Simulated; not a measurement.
# Bands by layer and vacuum level of monolayer T-CdCl2, strain -1 %, part 2 of 2

Aim: the bands that angle-resolved photoemission would see on monolayer T-CdCl2, strain -1 %, and the vacuum level. Spin–orbit coupling is left out of the bands unless a step names it.

DFT, PBEsol, plane-wave PAW, scalar-relativistic; PAW set soft_1.

So far, gap on the k-mesh (eV): step 2 (relaxation) 4.01.

## Step 3: Layer-resolved bands, DOS and potential (continued)

A(k,E), top over k along the path and E. Zero: valence-band maximum.

Ten even steps from '_' (0.00 eV⁻¹) to '@' (1.35 eV⁻¹), each cell a mean:
```
....::::::::::::__________________..::::::..______::::::::..
________________::::__________..::..______..::::::__________
____________________::::::::::..____________________________
____________________________________________________________
____________________________________________________________
____________________________________________________________
____________________________________________________________
____________________________________________________________
____________________________________________________________
____________________________________________________________
......::........::--++##%%%%**====================--::......
####******##%%%%@@%%##%%%%%%%%%%**++========----==++****####
______..--======**@@@@######@@@@%%%%##--....________________
..::====::::++##++..__________..--==--++##########**====::..
@@##====****--____________________..--::..______..::====##@@
::--==--::__________..........________..----::....::--==----
______....::------::::::::::::::------::....------::..______
------::::..__________________________..::::----------------
____________________________________________________________
____________________________________________________________
____________________________________________________________
____________________________________________________________
```
Columns: k along the path (Å⁻¹) from 0 to 2.60; rows upwards: E (eV) from -5.67 to 5.39.

A(k,E), middle over k along the path and E. Zero: valence-band maximum.

Ten even steps from '_' (0.00 eV⁻¹) to '@' (0.59 eV⁻¹), each cell a mean:
```
==**######%%##**..________________--####**==::::--**%%%%**==
______________..**++..________==**==....::++**##**::________
__________________::++**++**++::____________________________
______________________......________________________________
____________________________________________________________
____________________________________________________________
____________________________________________________________
____________________________________________________________
____________________________________________________________
____________________________________________________________
....::::::......::::==******==----::::::----======--::......
%%%%##******######**++======++****++++++++++======++**##%%%%
______..::::::::==**++======++**++++==::......______________
__..::--::--++##==..____________--==::==************==--..__
@@%%**##%%##--____________________..==--..______..::==++##@@
==++==--::______....::------::....____::====::....::==++++==
........::==********++++++++++********++--::======--::......
++****++==::..________________________::==++########******++
____________________________________________________________
____________________________________________________________
__________________________________________............______
..::::::::::::______________________::::==**%%@@@@%%**++==..
```
Columns: k along the path (Å⁻¹) from 0 to 2.60; rows upwards: E (eV) from -5.67 to 5.39.

Peaks of A(k,E) at the labelled points: for each region the eleven nearest the zero at most, each over 6 % of that point's highest, and the highest may be left out; weight and spread sum the levels within three half widths or 0.3 eV, so near peaks share levels. Peaks of the spectral function, the first 40 of 46 rows:

| point | weight on | E (eV) | A (1/eV) | weight near the peak | rms spread of levels (eV) |
| --- | --- | --- | --- | --- | --- |
| K | total | -3.36 | 4.015 | 1 | 0 |
| K | total | -2.14 | 8.232 | 2 | 0 |
| K | total | -1.84 | 4.512 | 1 | 0 |
| K | total | -0.32 | 7.988 | 2 | 0 |
| K | total | 5.44 | 3.966 | 1 | 0 |
| K | top | -3.36 | 1.09 | 0.271 | 0 |
| K | top | -2.14 | 2.437 | 0.587 | 0 |
| K | top | -1.84 | 1.678 | 0.383 | 0 |
| K | top | -0.32 | 2.519 | 0.631 | 0 |
| K | top | 5.44 | 0.964 | 0.243 | 0 |
| K | middle | -3.36 | 0.888 | 0.221 | 0 |
| K | middle | -2.14 | 1.735 | 0.432 | 0 |
| K | middle | -1.86 | 0.281 | 0.473 | 0.087 |
| K | middle | -0.32 | 1.28 | 0.32 | 0 |
| K | middle | 5.44 | 1.3 | 0.328 | 0 |
| Γ | total | -2.72 | 3.998 | 1 | 0 |
| Γ | total | -0.64 | 9.675 | 3 | 0.047 |
| Γ | total | 0 | 8.112 | 2 | 0 |
| Γ | total | 4 | 3.983 | 1 | 0 |
| Γ | top | -2.72 | 1.007 | 0.251 | 0 |
| Γ | top | -0.64 | 3.527 | 1.061 | 0.045 |
| Γ | top | 0 | 2.929 | 0.722 | 0 |
| Γ | top | 4 | 0.927 | 0.232 | 0 |
| Γ | middle | -2.72 | 1.114 | 0.28 | 0 |
| Γ | middle | -0.72 | 0.709 | 0.233 | 0.05 |
| Γ | middle | 0 | 1.033 | 0.257 | 0 |
| Γ | middle | 4 | 0.966 | 0.243 | 0 |
| M | total | -3.34 | 4.064 | 1 | 0 |
| M | total | -2.76 | 4.09 | 1 | 0 |
| M | total | -1.5 | 4.742 | 2 | 0.085 |
| M | total | -1.34 | 4.733 | 2 | 0.085 |
| M | total | -0.18 | 5.313 | 2 | 0.061 |
| M | total | -0.1 | 5.276 | 2 | 0.061 |
| M | total | 4.84 | 3.987 | 1 | 0 |
| M | top | -3.34 | 1.056 | 0.259 | 0 |
| M | top | -2.76 | 1.319 | 0.324 | 0 |
| M | top | -1.5 | 1.606 | 0.662 | 0.085 |
| M | top | -1.34 | 1.524 | 0.662 | 0.085 |
| M | top | -0.08 | 1.849 | 0.654 | 0.06 |
| M | top | 4.84 | 0.955 | 0.239 | 0 |

The DOS has structure finer than the step of the table below, so its rows give means over 1 eV, whole bins alone (the curve runs from -15.5 to 9.45 eV). Peaks (eV: height): total -13.1: 11.9, -6.0: 19.2, -1.4: 5.09, -0.2: 9.34; Cl 3p -3.3: 2.82, -1.4: 4.88, -0.2: 8.69; Cd 4d -6.0: 18.5; Cl 3s -13.1: 11.4; Cd 5s -13.5: 0.275, -3.3: 1.18, 5.1: 1.93.

* holds the states left over by the projection beside any projected weight of its own. The DOS by E, zero at the valence-band maximum; means over each step; values in states/eV/cell:

| E (eV) | total | Cl 3p | Cd 4d | Cl 3s | Cd 5s | Cd 5p* |
| --- | --- | --- | --- | --- | --- | --- |
| -14 | 0.305 | 0.00216 | 4.0e-4 | 0.253 | 0.0490 | 6.4e-5 |
| -13 | 3.70 | 0.0158 | 0.0784 | 3.50 | 0.0977 | 0.00118 |
| -12 | 0 | 0 | 0 | 0 | 0 | 0 |
| -11 | 0 | 0 | 0 | 0 | 0 | 0 |
| -10 | 0 | 0 | 0 | 0 | 0 | 0 |
| -9 | 0 | 0 | 0 | 0 | 0 | 0 |
| -8 | 0 | 0 | 0 | 0 | 0 | 0 |
| -7 | 0.262 | 0.0200 | 0.241 | 6.7e-4 | 1.5e-4 | 4.8e-4 |
| -6 | 9.74 | 0.418 | 9.22 | 0.0752 | 0.0156 | 0.0113 |
| -5 | 4.1e-4 | 0 | 3.9e-4 | 0 | 0 | 0 |
| -4 | 0.0521 | 0.0341 | 0.00232 | 6.1e-4 | 0.0149 | 2.7e-4 |
| -3 | 2.35 | 1.66 | 0.0872 | 0.0782 | 0.495 | 0.0267 |
| -2 | 2.50 | 2.35 | 0.0630 | 0.00631 | 0.00321 | 0.0805 |
| -1 | 3.31 | 3.18 | 0.0579 | 0.00491 | 0.00357 | 0.0642 |
| 0 | 3.79 | 3.53 | 0.242 | 0.00141 | 6.5e-4 | 0.0155 |
| 1 | 0 | 0 | 0 | 0 | 0 | 0 |
| 2 | 0 | 0 | 0 | 0 | 0 | 0 |
| 3 | 0 | 0 | 0 | 0 | 0 | 0 |
| 4 | 0.135 | 0.0346 | 1.3e-4 | 0.0147 | 0.0828 | 0.00269 |
| 5 | 1.82 | 0.535 | 0.00100 | 0.0573 | 1.09 | 0.131 |
| 6 | 0.137 | 0.0153 | 2.3e-5 | 4.7e-4 | 0.0301 | 0.0915 |
| 7 | 1.16 | 0.0198 | 1.5e-4 | 0.00281 | 0.0161 | 1.12 |
| 8 | 2.23 | 0.0328 | 3.1e-4 | 0.00174 | 0.0116 | 2.19 |

This run's widths, added to any smearing of the DOS itself: Gaussian 0.2 eV, Lorentzian 0.05 eV plus 0.08 an eV of depth. The intensity by binding energy, zero at the valence-band maximum; values in % of the maximum within 13 eV:

| binding energy (eV) | 21.2 eV | 40.8 eV | 1486.7 eV | 5414.7 eV | 8047.8 eV |
| --- | --- | --- | --- | --- | --- |
| -1 | 0.813 | 0.256 | 0.364 | 0.415 | 0.485 |
| 0 | 52.8 | 4.75 | 10.3 | 8.64 | 8.66 |
| 1 | 38.2 | 1.87 | 6.01 | 5.08 | 5.35 |
| 2 | 28.4 | 2.04 | 5.20 | 4.86 | 5.40 |
| 3 | 19.7 | 2.62 | 6.11 | 11.7 | 18.6 |
| 4 | 2.43 | 2.48 | 2.86 | 3.50 | 4.25 |
| 5 | 1.94 | 8.66 | 8.79 | 9.03 | 9.27 |
| 6 | 16.3 | 96.5 | 96.4 | 96.5 | 96.5 |
| 7 | 2.72 | 13.9 | 14.1 | 14.3 | 14.5 |
| 8 | 0.622 | 2.96 | 3.12 | 3.54 | 3.91 |
| 9 | 0.292 | 1.30 | 1.55 | 2.20 | 2.76 |
| 10 | 0.175 | 0.802 | 1.22 | 2.33 | 3.28 |
| 11 | 0.119 | 0.691 | 1.55 | 3.88 | 5.87 |
| 12 | - | 1.12 | 3.78 | 11.0 | 17.2 |
| 13 | - | 3.88 | 15.7 | 48.0 | 75.4 |
| 14 | - | 1.48 | 5.89 | 18.0 | 28.4 |
| 15 | - | 0.480 | 1.64 | 4.84 | 7.57 |

Maxima picked by a test of local sharpness, so broad peaks and shoulders can be missing; peaks within 0.45 eV of a curve's cut are left out. Valence peaks, by row:

| photon energy (eV) | binding energy (eV) | height (% of the maximum within 13 eV) | main shell | its share (%) |
| --- | --- | --- | --- | --- |
| 21.2 | 6.125 | 17.33 | Cd 4d | 70.04 |
| 21.2 | 3.225 | 21.71 | Cl 3p | 98.51 |
| 21.2 | 1.325 | 53.13 | Cl 3p | 99.56 |
| 21.2 | 0.2252 | 100 | Cl 3p | 99.19 |
| 40.8 | 13.13 | 4.023 | Cl 3s | 81.08 |
| 40.8 | 6.075 | 100 | Cd 4d | 99.76 |
| 40.8 | 0.2252 | 8.451 | Cd 4d | 75.51 |
| 1487 | 13.13 | 16.4 | Cl 3s | 94.48 |
| 1487 | 6.075 | 100 | Cd 4d | 98.69 |
| 1487 | 3.225 | 7.029 | Cl 3p | 38.61 |
| 1487 | 1.375 | 8.151 | Cl 3p | 82.32 |
| 1487 | 0.2252 | 18.99 | Cl 3p | 66.27 |
| 5415 | 13.13 | 50.17 | Cl 3s | 96.78 |
| 5415 | 6.075 | 100 | Cd 4d | 97.3 |
| 5415 | 3.225 | 14.08 | Cd 5s | 55.56 |
| 5415 | 1.375 | 6.891 | Cl 3p | 71.29 |
| 5415 | 0.2252 | 15.77 | Cl 3p | 58.43 |
| 8048 | 13.13 | 78.95 | Cl 3s | 96.88 |
| 8048 | 6.075 | 100 | Cd 4d | 95.93 |
| 8048 | 3.225 | 22.75 | Cd 5s | 67.91 |
| 8048 | 1.375 | 7.29 | Cl 3p | 66.4 |
| 8048 | 0.2252 | 15.75 | Cl 3p | 57.63 |

From the valence-band maximum. Table of planar mean, electrostatic potential by z:

| z (Å) | planar mean, electrostatic potential (eV) |
| --- | --- |
| 0.0 | 7.92 |
| 0.5 | 7.92 |
| 1.0 | 7.92 |
| 1.5 | 7.92 |
| 2.0 | 7.92 |
| 2.5 | 7.92 |
| 3.0 | 7.92 |
| 3.5 | 7.92 |
| 4.0 | 7.91 |
| 4.5 | 7.91 |
| 5.0 | 7.91 |
| 5.5 | 7.88 |
| 6.0 | 7.70 |
| 6.5 | 6.75 |
| 7.0 | 1.89 |
| 7.5 | -2.11 |
| 8.0 | -2.03 |
| 8.5 | -2.13 |
| 9.0 | -3.47 |
| 9.5 | -1.84 |
| 10.0 | -2.15 |
| 10.5 | -1.74 |
| 11.0 | 3.07 |
| 11.5 | 7.07 |
| 12.0 | 7.76 |
| 12.5 | 7.89 |
| 13.0 | 7.91 |
| 13.5 | 7.91 |
| 14.0 | 7.92 |
| 14.5 | 7.91 |
| 15.0 | 7.92 |
| 15.5 | 7.92 |
| 16.0 | 7.92 |
| 16.5 | 7.92 |
| 17.0 | 7.92 |
| 17.5 | 7.92 |

The intensity has structure finer than the step of the table below, so its rows give means over 1 eV, whole bins alone (the curve runs from -15.5 to 1.45 eV). Peaks (eV: height): Cl K-beta -0.4: 99.5; Cl K-beta, E along x -0.3: 87.4; Cl K-beta, E along y -0.3: 87.4; Cl K-beta, E along z -0.4: 125; Cl L2,3 -13.2: 99.8.

Shapes are the site's partial DOS without matrix elements, which overweights lines from ligand s bands. The intensity by emission energy less the core level's binding energy, zero at the valence-band maximum; means over each step; values in % of the unpolarised maximum:

| emission energy less the core level's binding energy (eV) | Cl K-beta | Cl K-beta, E along x | Cl K-beta, E along y | Cl K-beta, E along z | Cl L2,3 |
| --- | --- | --- | --- | --- | --- |
| -14 | 0.374 | 0.307 | 0.307 | 0.508 | 41.6 |
| -13 | 0.476 | 0.379 | 0.379 | 0.670 | 84.2 |
| -12 | 0.460 | 0.426 | 0.426 | 0.528 | 26.2 |
| -11 | 0.523 | 0.522 | 0.522 | 0.525 | 7.88 |
| -10 | 0.672 | 0.689 | 0.689 | 0.639 | 3.68 |
| -9 | 0.949 | 0.990 | 0.990 | 0.869 | 2.15 |
| -8 | 1.59 | 1.69 | 1.69 | 1.38 | 1.48 |
| -7 | 4.04 | 4.45 | 4.45 | 3.22 | 1.55 |
| -6 | 7.10 | 7.51 | 7.51 | 6.30 | 3.24 |
| -5 | 5.49 | 5.75 | 5.75 | 4.96 | 1.07 |
| -4 | 13.2 | 14.4 | 14.4 | 10.6 | 0.995 |
| -3 | 36.7 | 38.0 | 38.0 | 34.2 | 3.47 |
| -2 | 59.8 | 63.5 | 63.5 | 52.4 | 0.985 |
| -1 | 81.5 | 79.5 | 79.5 | 85.4 | 0.562 |
| 0 | 70.8 | 64.3 | 64.3 | 83.9 | 0.323 |

Sums over each group's atoms; left-over states aren't shared out by site. Site centres, by row:

| group | element | shell | occupied states | centre of occupied part (eV) | centre up to the window's top (eV) |
| --- | --- | --- | --- | --- | --- |
| layer 1 | Cl | 3s | 1.958 | -12.78 | -12.43 |
| layer 1 | Cl | 3p | 5.604 | -1.499 | -1.097 |
| layer 2 | Cd | 5s | 0.6797 | -5.43 | 1.376 |
| layer 2 | Cd | 4d | 9.99 | -5.938 | -5.935 |
| layer 3 | Cl | 3s | 1.958 | -12.78 | -12.43 |
| layer 3 | Cl | 3p | 5.604 | -1.499 | -1.097 |

Window up to 9.4 eV. Shell moments, by row:

| element | shell | occupied states an atom | centre of occupied part (eV) | rms width of occupied part (eV) | centre up to the window's top (eV) | rms width up to the window's top (eV) |
| --- | --- | --- | --- | --- | --- | --- |
| Cl | 3s | 1.958 | -12.78 | 1.836 | -12.43 | 3.066 |
| Cl | 3p | 5.604 | -1.499 | 1.453 | -1.097 | 2.175 |
| Cd | 5s | 0.6797 | -5.43 | 4.214 | 1.376 | 5.648 |
| Cd | 5p* | 0.2001 | -2.008 | 1.561 | 8.076 | 1.924 |
| Cd | 4d | 9.99 | -5.938 | 1.254 | -5.935 | 1.267 |

Shapes are the site's partial DOS without matrix elements, which overweights lines from ligand s bands. Emission peaks, by row:

| line | energy (eV) | height (%) |
| --- | --- | --- |
| Cl K-beta | -6.175 | 7.909 |
| Cl K-beta | -1.275 | 80.09 |
| Cl K-beta | -0.3252 | 100 |
| Cl K-beta, E along x | -6.225 | 8.45 |
| Cl K-beta, E along x | -1.325 | 82.28 |
| Cl K-beta, E along x | -0.2752 | 87.65 |
| Cl K-beta, E along y | -6.225 | 8.45 |
| Cl K-beta, E along y | -1.325 | 82.28 |
| Cl K-beta, E along y | -0.2752 | 87.65 |
| Cl K-beta, E along z | -6.075 | 6.954 |
| Cl K-beta, E along z | -0.3252 | 125.4 |
| Cl L2,3 | -13.13 | 100 |

Broadened DOS, unweighted empty DOS against E, zero at the valence-band maximum; read off at these points:

| E (eV) | broadened DOS, unweighted empty DOS (states/eV/cell) |
| --- | --- |
| 3.250 | 1.3e-4 |
| 3.500 | 0.00380 |
| 3.750 | 0.0329 |
| 4.000 | 0.132 |
| 4.250 | 0.265 |
| 4.500 | 0.514 |
| 4.750 | 1.22 |
| 5.000 | 2.24 |
| 5.150 | 2.45 |
| 5.250 | 2.24 |
| 5.500 | 1.09 |
| 5.750 | 0.239 |
| 6.000 | 0.0875 |
| 6.250 | 0.164 |
| 6.500 | 0.281 |
| 6.750 | 0.703 |
| 7.000 | 1.46 |
| 7.250 | 1.70 |
| 7.500 | 1.69 |
| 7.750 | 2.15 |
| 8.000 | 2.11 |
| 8.250 | 2.31 |
| 8.500 | 2.87 |
| 8.750 | 3.11 |

The spectra weight each projected shell by its atomic cross section (Dirac–Hartree–Slater) and angular factor, for linear light with the analyser at 0° from the polarisation. Broadening, on top of any smearing of the DOS itself: a Gaussian of 0.2 eV and a Lorentzian of 0.05 eV plus 0.08 times the binding energy (full widths), Fermi edge at 300 K. Each atom is damped by exp[−depth/(λ cos θ)], θ = 45° from the normal, λ from the universal curve. Curves are cut 10 eV under the photon energy, above any shell that the free atom's threshold puts out of reach, or at the lower edge of the window: 11.2 eV at 21.2 eV, 15.5 eV at 40.8 eV, 15.5 eV at 1486.7 eV, 15.5 eV at 5414.7 eV and 15.5 eV at 8047.8 eV. A star in tables and legends marks shells that hold the states left over by the projection (0.7 % of the filled ones), a stand-in for orbitals that the files don't project on. Dipole terms alone, which is rough above 3 keV; no background, satellites or final-state effects.

Share of each shell in the spectrum's area (%), by photon energy:

| shell | 21.2 eV | 40.8 eV | 1486.7 eV | 5414.7 eV | 8047.8 eV |
| --- | --- | --- | --- | --- | --- |
| Cl 3s | 0.0 | 4.8 | 17.4 | 39.7 | 49.7 |
| Cl 3p | 90.9 | 2.4 | 11.2 | 5.9 | 4.7 |
| Cd 5s | 0.0 | 0.1 | 0.9 | 3.8 | 6.0 |
| Cd 4d | 9.0 | 92.7 | 70.4 | 50.4 | 39.5 |

Regions along c: top from 10.0 to 14.4 Å, middle from 8.4 to 9.6 Å.

States with weight above 0.08 nearest the zero at K of the zone, within the window kept, -6.0 to 5.5 eV (levels that the program groups as degenerate share a row):

| E (eV) | weight, total | weight, top | weight, middle |
| --- | --- | --- | --- |
| -5.94 | 1.00 | 0.03 | 0.70 |
| -3.36 | 1.00 | 0.27 | 0.22 |
| -2.14 | 2.00 | 0.59 | 0.43 |
| -1.83 | 1.00 | 0.38 | 0.04 |
| -0.32 | 2.00 | 0.63 | 0.32 |
| 5.45 | 1.00 | 0.24 | 0.33 |

States with weight above 0.08 nearest the zero at Γ of the zone, within the window kept, -6.0 to 5.5 eV (levels that the program groups as degenerate share a row):

| E (eV) | weight, total | weight, top | weight, middle |
| --- | --- | --- | --- |
| -2.71 | 1.00 | 0.25 | 0.28 |
| -0.72 | 1.00 | 0.30 | 0.13 |
| -0.62 | 2.00 | 0.76 | 0.10 |
| 0.00 | 2.00 | 0.72 | 0.26 |
| 4.01 | 1.00 | 0.23 | 0.24 |

States with weight above 0.08 nearest the zero at M of the zone, within the window kept, -6.0 to 5.5 eV (levels that the program groups as degenerate share a row):

| E (eV) | weight, total | weight, top | weight, middle |
| --- | --- | --- | --- |
| -5.86 | 1.00 | 0.00 | 0.94 |
| -5.80 | 1.00 | 0.03 | 0.79 |
| -3.34 | 1.00 | 0.26 | 0.27 |
| -2.75 | 1.00 | 0.32 | 0.15 |
| -1.51 | 1.00 | 0.34 | 0.10 |
| -1.34 | 1.00 | 0.32 | 0.15 |
| -0.19 | 1.00 | 0.28 | 0.19 |
| -0.07 | 1.00 | 0.37 | 0.11 |
| 4.85 | 1.00 | 0.24 | 0.32 |

The largest force component on a free atom is 0.028 eV/Å, so the atoms are at rest for these settings too.

## Step 4: Outcome

```
ionisation potential          : 7.92 eV
electron affinity (Kohn–Sham) : 3.91 eV
```

In words: The valence top of monolayer T-CdCl2, strain -1 % lies 7.92 eV below the vacuum and the lowest empty level 3.91 eV. The gap on the path is direct at Γ. At 21.2 eV the valence spectrum has its highest listed peaks within 10.8 eV at 0.2 eV (Cl 3p) and 1.3 eV (Cl 3p). At 1486.7 eV the valence spectrum has its highest listed peak within 13 eV at 6.1 eV (Cd 4d). The shell named is the one with most of the intensity, cross sections included, not always the one with most states there. In the main run, from 1486.7 eV towards hard X-rays the Cl 3s share grows by 32 points, as its cross section falls more slowly with photon energy than those of the shells it gains on. The strain counts from the parent's lattice, not from this functional's own. Semilocal functionals put filled localised shells such as Cd 4d too near the top of the filled states. Spin–orbit coupling is left out, which matters for the heavy atoms here. The affinity uses the Kohn–Sham gap, which is too small, so the true affinity is lower and the true ionisation potential usually higher.

Measured cost of the runs behind these results (CdCl2, 3 atoms, cutoff 420 eV), all on 4 threads of Arm Neoverse V1, shared host:

| run | level | k-mesh | wall time |
| --- | --- | --- | --- |
| relaxation of atoms | PBEsol+D3(BJ) | 6×6×1 | 2.3 s |
| SCF, states at listed k-points and DOS | PBEsol | 12×12×1 | 4.4 s |

[Logs are printed without paths, hosts, clocks, repeated set-up lines and the standing remarks that a program may print on its own settings, such as how far it seeks lower states.]

[Hosts, paths, dates, database ids (printed as entryN), source tags and the programs' standing remarks are cut or masked in the printed files.]

[Maps of the electrostatic potential energy from the program leave out the sawtooth potential of an applied field or a dipole correction, so their vacuum need not be flat; work functions include it.]
